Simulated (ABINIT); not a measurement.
## NaCl (Fm-3m): G0W0 in ABINIT against the wavefunction cutoff in GW

How does the gap of NaCl (Fm-3m) converge in the wavefunction cutoff in GW?

Method: PBE and many-body steps on it, plane waves, in ABINIT 10.8.3.

The database entry behind the starting cell differs from later determinations by our own check (an axis about 0.4 % short against later determinations), so it need not match the best structure at ambient conditions.

### Step 1. The starting structure

Symmetry: Fm-3m, No. 225, cubic system. Conventional cell: a = 5.620 Å, b = 5.620 Å, c = 5.620 Å, α = 90.00°, β = 90.00°, γ = 90.00°. Nearest to Na lie 6 Cl at 2.81 Å. Cl has 6 Na at 2.81 Å nearest. Farther neighbours and most contacts between anions are not listed.

The cell and positions come from the Crystallography Open Database and are kept as given unless a step says otherwise.

### Step 2. Screening, 4×4×4 mesh, 26 bands, screening to 106.1 eV

This step: ABINIT 10.8.3; RPA screening on PBE, plane waves, norm-conserving pseudopotentials.

The RPA dielectric matrix is built and inverted for each q.

The input, run.abi:

```
acell 3*1.0 Angstrom
rprim 
  0.000000000000 2.810000000000 2.810000000000
  2.810000000000 0.000000000000 2.810000000000
  2.810000000000 2.810000000000 0.000000000000
ntypat 2
znucl 11 17
natom 2
typat 1 2
xred 
  0.000000000000 0.000000000000 0.000000000000
  0.500000000000 0.500000000000 0.500000000000
pp_dirpath "pseudos"
pseudos "Na.upf, Cl.upf"
ecut 38
ngkpt 4 4 4
nshiftk 1
shiftk 0 0 0
kptopt 1
chksymbreak 0
istwfk *1
occopt 1
irdwfk 1
optdriver 3
nband 26
ecuteps 3.9
inclvkb 2
awtr 1
symchi 1
ecutwfn 11.4
indata_prefix "in"
outdata_prefix "out"
tmpdata_prefix "tmp"
```

Started as:

```sh
$ OMP_NUM_THREADS=1 mpirun -n 4 abinit run.abi > log
```

Output:

```text
.Version 10.8.3 of ABINIT. v10.8.2 released Aug 2026.

 Symmetries : space group Fm -3 m (#225); Bravais cF (face-center cubic)
[... echo of the input left out ...]
== DATASET  1 ==================================================================
-   mpi_nproc: 4, omp_nthreads: 1 (-1 if OMP is not activated)

--- !DatasetInfo
iteration_state: {dtset: 1, }
dimensions: {natom: 2, nkpt: 8, mband: 26, nsppol: 1, nspinor: 1, nspden: 1, mpw: 568, }
cutoff_energies: {ecut:  11.4, pawecutdg:  -1.0, }
electrons: {nelect:   1.60000000E+01, charge:   0.00000000E+00, occopt:   1.00000000E+00, tsmear:   1.00000000E-02, }

 SCREENING: Calculation of the susceptibility and dielectric matrices

 Based on a program developped by R.W. Godby, V. Olevano, G. Onida, and L. Reining.
 Incorporated in ABINIT by V. Olevano, G.-M. Rignanese, and M. Torrent.
.Using double precision arithmetic ; gwpc =  8

[... cell and pseudopotentials left out ...]
--------------------------------------------------------------------------------

 ==== K-mesh for the wavefunctions ====
 Number of points in the irreducible wedge :     8
[... list of points left out ...]
 Together with 48 symmetry operations and time-reversal symmetry
 yields    64 points in the full Brillouin Zone.

 ==== Q-mesh for the screening function ====
 Number of points in the irreducible wedge :     8
[... list of points left out ...]
 Together with 48 symmetry operations and time-reversal symmetry
 yields    64 points in the full Brillouin Zone.

 setmesh: FFT mesh size selected  =    18x   18x   18
          total number of points  =         5832

 vcoul_init : cutoff-mode = AUXILIARY_FUNCTION
 q-points for optical limit:   1
     1)      0.000010    0.000020    0.000030

- screening: taking advantage of time-reversal symmetry
- Maximum band index for partially occupied states nbvw = 8
- Remaining bands to be divided among processors   nbcw = 18
- Number of bands treated by each node ~4

 Number of electrons calculated from density =   15.6943; Expected =   16.0000
 average of density, n =  0.052408
 r_s =    1.6577
 omega_plasma =   22.0828 [eV]

 calculating chi0 at frequencies [eV] :
  1    0.000000E+00    0.000000E+00
  2    0.000000E+00    2.208279E+01

--------------------------------------------------------------------------------
  q-point number  1        q = ( 0.000000, 0.000000, 0.000000) [r.l.u.]
--------------------------------------------------------------------------------
[... chi0 elements left out ...]
 For q-point:  0.000010 0.000020 0.000030
  dielectric constant =   2.3699
  dielectric constant without local fields =   2.7961

  Average fulfillment of the sum rule on Im[epsilon] for q-point    1 :     25.89  [%]
[... wings left out ...]
  q-point number  2        q = ( 0.250000, 0.000000, 0.000000) [r.l.u.]
--------------------------------------------------------------------------------
[... chi0 elements left out ...]
  Average fulfillment of the sum rule on Im[epsilon] for q-point    2 :     43.38  [%]

 [... 6 further q-points ...]
```

Run time: 7.5 s. Hardware: 4 MPI ranks of Arm Neoverse N1, shared host; peak memory 0.27 GiB.

Numbers from this step:

```
ε∞ with local fields, on this mesh, along the program's q direction : 2.370
the same without local fields                                       : 2.796
plasma frequency                                                    : 22.08 eV
plane waves in the screening matrix                                 : 113
```

Local fields lower ε∞ by 15 %. On a Γ-centred mesh this coarse the value itself is usually too large, while a short band sum pulls it down.

### Step 3. 11.4 Ha

This step: G0W0 on PBE, plane waves, norm-conserving pseudopotentials.

Changes to run.abi since step 2:

```diff
@@ -23,8 +23,15 @@
 irdwfk 1
-optdriver 3
+optdriver 4
 nband 26
+gwcalctyp 0
+ecutsigx 11.4
+symsigma 1
+nkptgw 1
+kptgw 
+  0.0000000000 0.0000000000 0.0000000000
+bdgw 
+  6 12
 ecuteps 3.9
-inclvkb 2
-awtr 1
-symchi 1
+irdscr 1
+ppmodel 1
 ecutwfn 11.4
```

Output:

```text
.Version 10.8.3 of ABINIT. v10.8.2 released Aug 2026.

 Symmetries : space group Fm -3 m (#225); Bravais cF (face-center cubic)
[... echo of the input left out ...]
== DATASET  1 ==================================================================
-   mpi_nproc: 4, omp_nthreads: 1 (-1 if OMP is not activated)

--- !DatasetInfo
iteration_state: {dtset: 1, }
dimensions: {natom: 2, nkpt: 8, mband: 26, nsppol: 1, nspinor: 1, nspden: 1, mpw: 568, }
cutoff_energies: {ecut:  11.4, pawecutdg:  -1.0, }
electrons: {nelect:   1.60000000E+01, charge:   0.00000000E+00, occopt:   1.00000000E+00, tsmear:   1.00000000E-02, }

 SIGMA: Calculation of the GW corrections

 Based on a program developped by R.W. Godby, V. Olevano, G. Onida, and L. Reining.
 Incorporated in ABINIT by V. Olevano, G.-M. Rignanese, and M. Torrent.
.Using double precision arithmetic ; gwpc =  8

[... cell and pseudopotentials left out ...]
--------------------------------------------------------------------------------

 ==== K-mesh for the wavefunctions ====
 Number of points in the irreducible wedge :     8
[... list of points left out ...]
 Together with 48 symmetry operations and time-reversal symmetry
 yields    64 points in the full Brillouin Zone.

 ==== Q-mesh for screening function ====
 Number of points in the irreducible wedge :     8
[... list of points left out ...]
 Together with 48 symmetry operations and time-reversal symmetry
 yields    64 points in the full Brillouin Zone.

 vcoul_init : cutoff-mode = AUXILIARY_FUNCTION
 q-points for optical limit:   1
     1)      0.000010    0.000020    0.000030
 setmesh: FFT mesh size selected  =    24x   24x   24
          total number of points  =        13824

 Number of electrons calculated from density =   15.6943; Expected =   16.0000
 average of density, n =  0.052408
 r_s =    1.6577
 omega_plasma =   22.0828 [eV]

 === KS Band Gaps ===
  >>>> For spin  1
   Minimum direct gap =   5.1497 [eV], located at k-point      :   0.0000  0.0000  0.0000
   Fundamental gap    =   5.1497 [eV], Top of valence bands at :   0.0000  0.0000  0.0000
                                       Bottom of conduction at :   0.0000  0.0000  0.0000
 SIGMA fundamental parameters:
 PLASMON POLE MODEL  1
 number of plane-waves for SigmaX                  537
 number of plane-waves for SigmaC and W            113
 number of plane-waves for wavefunctions           537
 number of bands                                    26
 number of independent spin polarizations            1
 number of spinorial components                      1
 number of k-points in IBZ                           8
 number of q-points in IBZ                           8
 number of symmetry operations                      48
 number of k-points in BZ                           64
 number of q-points in BZ                           64
 number of frequencies for dSigma/dE                 9
 frequency step for dSigma/dE [eV]                0.25
 number of omega for Sigma on real axis              0
 max omega for Sigma on real axis  [eV]           0.00
 zcut for avoiding poles [eV]                     0.10

 EPSILON^-1 parameters (SCR file):
 dimension of the eps^-1 matrix on file            113
 dimension of the eps^-1 matrix used               113
 number of plane-waves for wavefunctions           537
 number of bands                                    26
 number of q-points in IBZ                           8
 number of frequencies                               2
 number of real frequencies                          1
 number of imag frequencies                          1

 matrix elements of self-energy operator (all in [eV])

 Perturbative Calculation

--- !SelfEnergy_ee
iteration_state: {dtset: 1, }
kpoint     : [   0.000,    0.000,    0.000, ]
spin       : 1
KS_gap     :    5.150
QP_gap     :    8.109
Delta_QP_KS:    2.959
data: !SigmaeeData |
     Band     E0 <VxcDFT>   SigX SigC(E0)      Z dSigC/dE  Sig(E)    E-E0       E
        6  -0.539 -14.463 -18.872   2.576   0.815  -0.227 -15.957  -1.494  -2.033
        7  -0.539 -14.463 -18.872   2.576   0.815  -0.227 -15.957  -1.494  -2.033
        8  -0.539 -14.463 -18.872   2.576   0.815  -0.227 -15.957  -1.494  -2.033
        9   4.611  -8.217  -3.957  -2.574   0.869  -0.151  -6.752   1.465   6.076
       10  10.523  -8.456  -3.598  -2.523   0.865  -0.156  -6.436   2.019  12.543
       11  10.523  -8.456  -3.598  -2.523   0.865  -0.156  -6.436   2.019  12.543
       12  10.523  -8.456  -3.598  -2.523   0.865  -0.156  -6.436   2.019  12.543

== END DATASET(S) ==============================================================
================================================================================

 -outvars: echo values of variables after computation  --------
           etotal      0.0000000000E+00
            nband          26
             nkpt           8
          spgroup         225
 [... the other variables as echoed above ...]

 Calculation completed.
```

Elapsed: 4 s, on 4 MPI ranks; peak memory 0.3 GiB; 13 s of CPU time.

Numbers from this step:

- G0W0 gap on the points computed: 8.109 eV
- starting gap on the mesh: 5.150 eV
- k of the valence top: 0, 0, 0
- k of the conduction bottom: 0, 0, 0
- Z at the valence top: 0.815
- Z at the conduction bottom: 0.869
- least direct G0W0 gap on the computed points: 8.109 eV

### Step 4. Screening, 4×4×4 mesh, 26 bands, screening to 106.1 eV

This step: RPA screening on PBE, plane waves, norm-conserving pseudopotentials.

Changes to run.abi since step 3:

```diff
@@ -23,16 +23,9 @@
 irdwfk 1
-optdriver 4
+optdriver 3
 nband 26
-gwcalctyp 0
-ecutsigx 11.4
-symsigma 1
-nkptgw 1
-kptgw 
-  0.0000000000 0.0000000000 0.0000000000
-bdgw 
-  6 12
 ecuteps 3.9
-irdscr 1
-ppmodel 1
-ecutwfn 11.4
+inclvkb 2
+awtr 1
+symchi 1
+ecutwfn 19
 indata_prefix "in"
```

Output:

```text
.Version 10.8.3 of ABINIT. v10.8.2 released Aug 2026.

 Symmetries : space group Fm -3 m (#225); Bravais cF (face-center cubic)
[... echo of the input left out ...]
== DATASET  1 ==================================================================
-   mpi_nproc: 4, omp_nthreads: 1 (-1 if OMP is not activated)

--- !DatasetInfo
iteration_state: {dtset: 1, }
dimensions: {natom: 2, nkpt: 8, mband: 26, nsppol: 1, nspinor: 1, nspden: 1, mpw: 1243, }
cutoff_energies: {ecut:  19.0, pawecutdg:  -1.0, }
electrons: {nelect:   1.60000000E+01, charge:   0.00000000E+00, occopt:   1.00000000E+00, tsmear:   1.00000000E-02, }

 SCREENING: Calculation of the susceptibility and dielectric matrices

 Based on a program developped by R.W. Godby, V. Olevano, G. Onida, and L. Reining.
 Incorporated in ABINIT by V. Olevano, G.-M. Rignanese, and M. Torrent.
.Using double precision arithmetic ; gwpc =  8

[... cell and pseudopotentials left out ...]
--------------------------------------------------------------------------------

 ==== K-mesh for the wavefunctions ====
 Number of points in the irreducible wedge :     8
[... list of points left out ...]
 Together with 48 symmetry operations and time-reversal symmetry
 yields    64 points in the full Brillouin Zone.

 ==== Q-mesh for the screening function ====
 Number of points in the irreducible wedge :     8
[... list of points left out ...]
 Together with 48 symmetry operations and time-reversal symmetry
 yields    64 points in the full Brillouin Zone.

 setmesh: FFT mesh size selected  =    24x   24x   24
          total number of points  =        13824

 vcoul_init : cutoff-mode = AUXILIARY_FUNCTION
 q-points for optical limit:   1
     1)      0.000010    0.000020    0.000030

- screening: taking advantage of time-reversal symmetry
- Maximum band index for partially occupied states nbvw = 8
- Remaining bands to be divided among processors   nbcw = 18
- Number of bands treated by each node ~4

 Number of electrons calculated from density =   15.9693; Expected =   16.0000
 average of density, n =  0.053326
 r_s =    1.6481
 omega_plasma =   22.2754 [eV]

 calculating chi0 at frequencies [eV] :
  1    0.000000E+00    0.000000E+00
  2    0.000000E+00    2.227543E+01

--------------------------------------------------------------------------------
  q-point number  1        q = ( 0.000000, 0.000000, 0.000000) [r.l.u.]
--------------------------------------------------------------------------------
[... chi0 elements left out ...]
 For q-point:  0.000010 0.000020 0.000030
  dielectric constant =   2.3564
  dielectric constant without local fields =   2.7747

  Average fulfillment of the sum rule on Im[epsilon] for q-point    1 :     25.91  [%]
[... wings left out ...]
  q-point number  2        q = ( 0.250000, 0.000000, 0.000000) [r.l.u.]
--------------------------------------------------------------------------------
[... chi0 elements left out ...]
  Average fulfillment of the sum rule on Im[epsilon] for q-point    2 :     42.36  [%]

 [... 6 further q-points ...]
```

Run time: 9.8 s. Hardware: 4 MPI ranks; peak memory 0.36 GiB; 30 s of CPU time.

Numbers from this step:

```yaml
eps_infinity_with_local_fields_on_this_mesh_along_the_program_s_q_direction: 2.356
the_same_without_local_fields: 2.775
plasma_frequency: 22.28 eV
plane_waves_in_the_screening_matrix: 113
```

### Step 5. 19 Ha

The self-energy is evaluated for the states that the input lists, and the levels follow from it, in one-shot runs by the linearised quasiparticle equation.

This step: G0W0 on PBE, plane waves, norm-conserving pseudopotentials.

Changes to run.abi since step 4:

```diff
@@ -23,8 +23,15 @@
 irdwfk 1
-optdriver 3
+optdriver 4
 nband 26
+gwcalctyp 0
+ecutsigx 19
+symsigma 1
+nkptgw 1
+kptgw 
+  0.0000000000 0.0000000000 0.0000000000
+bdgw 
+  6 12
 ecuteps 3.9
-inclvkb 2
-awtr 1
-symchi 1
+irdscr 1
+ppmodel 1
 ecutwfn 19
```

Output:

```text
.Version 10.8.3 of ABINIT. v10.8.2 released Aug 2026.

 Symmetries : space group Fm -3 m (#225); Bravais cF (face-center cubic)
[... echo of the input left out ...]
== DATASET  1 ==================================================================
-   mpi_nproc: 4, omp_nthreads: 1 (-1 if OMP is not activated)

--- !DatasetInfo
iteration_state: {dtset: 1, }
dimensions: {natom: 2, nkpt: 8, mband: 26, nsppol: 1, nspinor: 1, nspden: 1, mpw: 1243, }
cutoff_energies: {ecut:  19.0, pawecutdg:  -1.0, }
electrons: {nelect:   1.60000000E+01, charge:   0.00000000E+00, occopt:   1.00000000E+00, tsmear:   1.00000000E-02, }

 SIGMA: Calculation of the GW corrections

 Based on a program developped by R.W. Godby, V. Olevano, G. Onida, and L. Reining.
 Incorporated in ABINIT by V. Olevano, G.-M. Rignanese, and M. Torrent.
.Using double precision arithmetic ; gwpc =  8

[... cell and pseudopotentials left out ...]
--------------------------------------------------------------------------------

 ==== K-mesh for the wavefunctions ====
 Number of points in the irreducible wedge :     8
[... list of points left out ...]
 Together with 48 symmetry operations and time-reversal symmetry
 yields    64 points in the full Brillouin Zone.

 ==== Q-mesh for screening function ====
 Number of points in the irreducible wedge :     8
[... list of points left out ...]
 Together with 48 symmetry operations and time-reversal symmetry
 yields    64 points in the full Brillouin Zone.

 vcoul_init : cutoff-mode = AUXILIARY_FUNCTION
 q-points for optical limit:   1
     1)      0.000010    0.000020    0.000030
 setmesh: FFT mesh size selected  =    30x   30x   30
          total number of points  =        27000

 Number of electrons calculated from density =   15.9693; Expected =   16.0000
[...]
number of q-points in BZ                           64
 number of frequencies for dSigma/dE                 9
 frequency step for dSigma/dE [eV]                0.25
 number of omega for Sigma on real axis              0
 max omega for Sigma on real axis  [eV]           0.00
 zcut for avoiding poles [eV]                     0.10

 EPSILON^-1 parameters (SCR file):
 dimension of the eps^-1 matrix on file            113
 dimension of the eps^-1 matrix used               113
 number of plane-waves for wavefunctions          1243
 number of bands                                    26
 number of q-points in IBZ                           8
 number of frequencies                               2
 number of real frequencies                          1
 number of imag frequencies                          1

 matrix elements of self-energy operator (all in [eV])

 Perturbative Calculation

--- !SelfEnergy_ee
iteration_state: {dtset: 1, }
kpoint     : [   0.000,    0.000,    0.000, ]
spin       : 1
KS_gap     :    5.150
QP_gap     :    7.952
Delta_QP_KS:    2.803
data: !SigmaeeData |
     Band     E0 <VxcDFT>   SigX SigC(E0)      Z dSigC/dE  Sig(E)    E-E0       E
        6  -0.539 -14.489 -18.919   2.571   0.814  -0.228 -16.003  -1.514  -2.053
        7  -0.539 -14.489 -18.919   2.571   0.814  -0.228 -16.003  -1.514  -2.053
        8  -0.539 -14.489 -18.919   2.571   0.814  -0.228 -16.003  -1.514  -2.053
        9   4.611  -8.187  -4.128  -2.575   0.869  -0.151  -6.898   1.289   5.900
       10  10.523  -8.398  -3.599  -2.541   0.866  -0.154  -6.441   1.957  12.480
       11  10.523  -8.398  -3.599  -2.541   0.866  -0.154  -6.441   1.957  12.480
       12  10.523  -8.398  -3.599  -2.541   0.866  -0.154  -6.441   1.957  12.480

== END DATASET(S) ==============================================================
================================================================================

 -outvars: echo values of variables after computation  --------
           etotal      0.0000000000E+00
            nband          26
             nkpt           8
          spgroup         225
 [... the other variables as echoed above ...]

 Calculation completed.
```

It took 5.1 s on 4 MPI ranks; peak memory 0.21 GiB; 12 s of CPU time.

Numbers from this step:

* G0W0 gap on the points computed: 7.953 eV
* starting gap on the mesh: 5.150 eV
* k of the valence top: 0, 0, 0
* k of the conduction bottom: 0, 0, 0
* Z at the valence top: 0.814
* Z at the conduction bottom: 0.869
* least direct G0W0 gap on the computed points: 7.953 eV

The gap on the mesh goes from 5.15 eV to 7.95 eV, a correction of +2.80 eV.

### Step 6. Screening, 4×4×4 mesh, 26 bands, screening to 106.1 eV

This step: RPA screening on PBE, plane waves, norm-conserving pseudopotentials.

Changes to run.abi since step 5:

```diff
@@ -23,16 +23,9 @@
 irdwfk 1
-optdriver 4
+optdriver 3
 nband 26
-gwcalctyp 0
-ecutsigx 19
-symsigma 1
-nkptgw 1
-kptgw 
-  0.0000000000 0.0000000000 0.0000000000
-bdgw 
-  6 12
 ecuteps 3.9
-irdscr 1
-ppmodel 1
-ecutwfn 19
+inclvkb 2
+awtr 1
+symchi 1
+ecutwfn 28.5
 indata_prefix "in"
```

Output:

```text
.Version 10.8.3 of ABINIT. v10.8.2 released Aug 2026.

 Symmetries : space group Fm -3 m (#225); Bravais cF (face-center cubic)
[... echo of the input left out ...]
== DATASET  1 ==================================================================
-   mpi_nproc: 4, omp_nthreads: 1 (-1 if OMP is not activated)

--- !DatasetInfo
iteration_state: {dtset: 1, }
dimensions: {natom: 2, nkpt: 8, mband: 26, nsppol: 1, nspinor: 1, nspden: 1, mpw: 2200, }
cutoff_energies: {ecut:  28.5, pawecutdg:  -1.0, }
[...]
--------------------------------------------------------------------------------
[... chi0 elements left out ...]
 For q-point:  0.000010 0.000020 0.000030
  dielectric constant =   2.3536
  dielectric constant without local fields =   2.7716

  Average fulfillment of the sum rule on Im[epsilon] for q-point    1 :     25.95  [%]
[... wings left out ...]
  q-point number  2        q = ( 0.250000, 0.000000, 0.000000) [r.l.u.]
--------------------------------------------------------------------------------
[... chi0 elements left out ...]
  Average fulfillment of the sum rule on Im[epsilon] for q-point    2 :     42.36  [%]

 [... 6 further q-points ...]
```

Elapsed: 12 s, on 4 MPI ranks; peak memory 0.4 GiB; 37 s of CPU time.

Numbers from this step:

```yaml
eps_infinity_with_local_fields_on_this_mesh_along_the_program_s_q_direction: 2.354
the_same_without_local_fields: 2.772
plasma_frequency: 22.30 eV
plane_waves_in_the_screening_matrix: 113
```

(Continued in part 2 of 2.)

[Paths, hosts, dates, memory and timing lines, banners, echoed tables and standing remarks are left out of the program output.]

[Logs are printed without paths, hosts, clocks, repeated set-up lines and the standing remarks that a program may print on its own settings, such as how far it seeks lower states.]

[Runs of the session that timed out or met a known fault of the program may be left out.]

[Hosts, paths, dates, database ids (printed as entryN), source tags and the programs' standing remarks are cut or masked in the printed files.]

[G0W0 gaps are taken among the corrected bands and points alone; a level outside them can change the order at an edge.]

[Where the unnamed code stands beside ABINIT at settings called matched, ABINIT's density can come from a denser mesh and the files from another edition; pairs whose starting gaps differed by over 0.03 eV were left out, so agreement reads better than it is.]
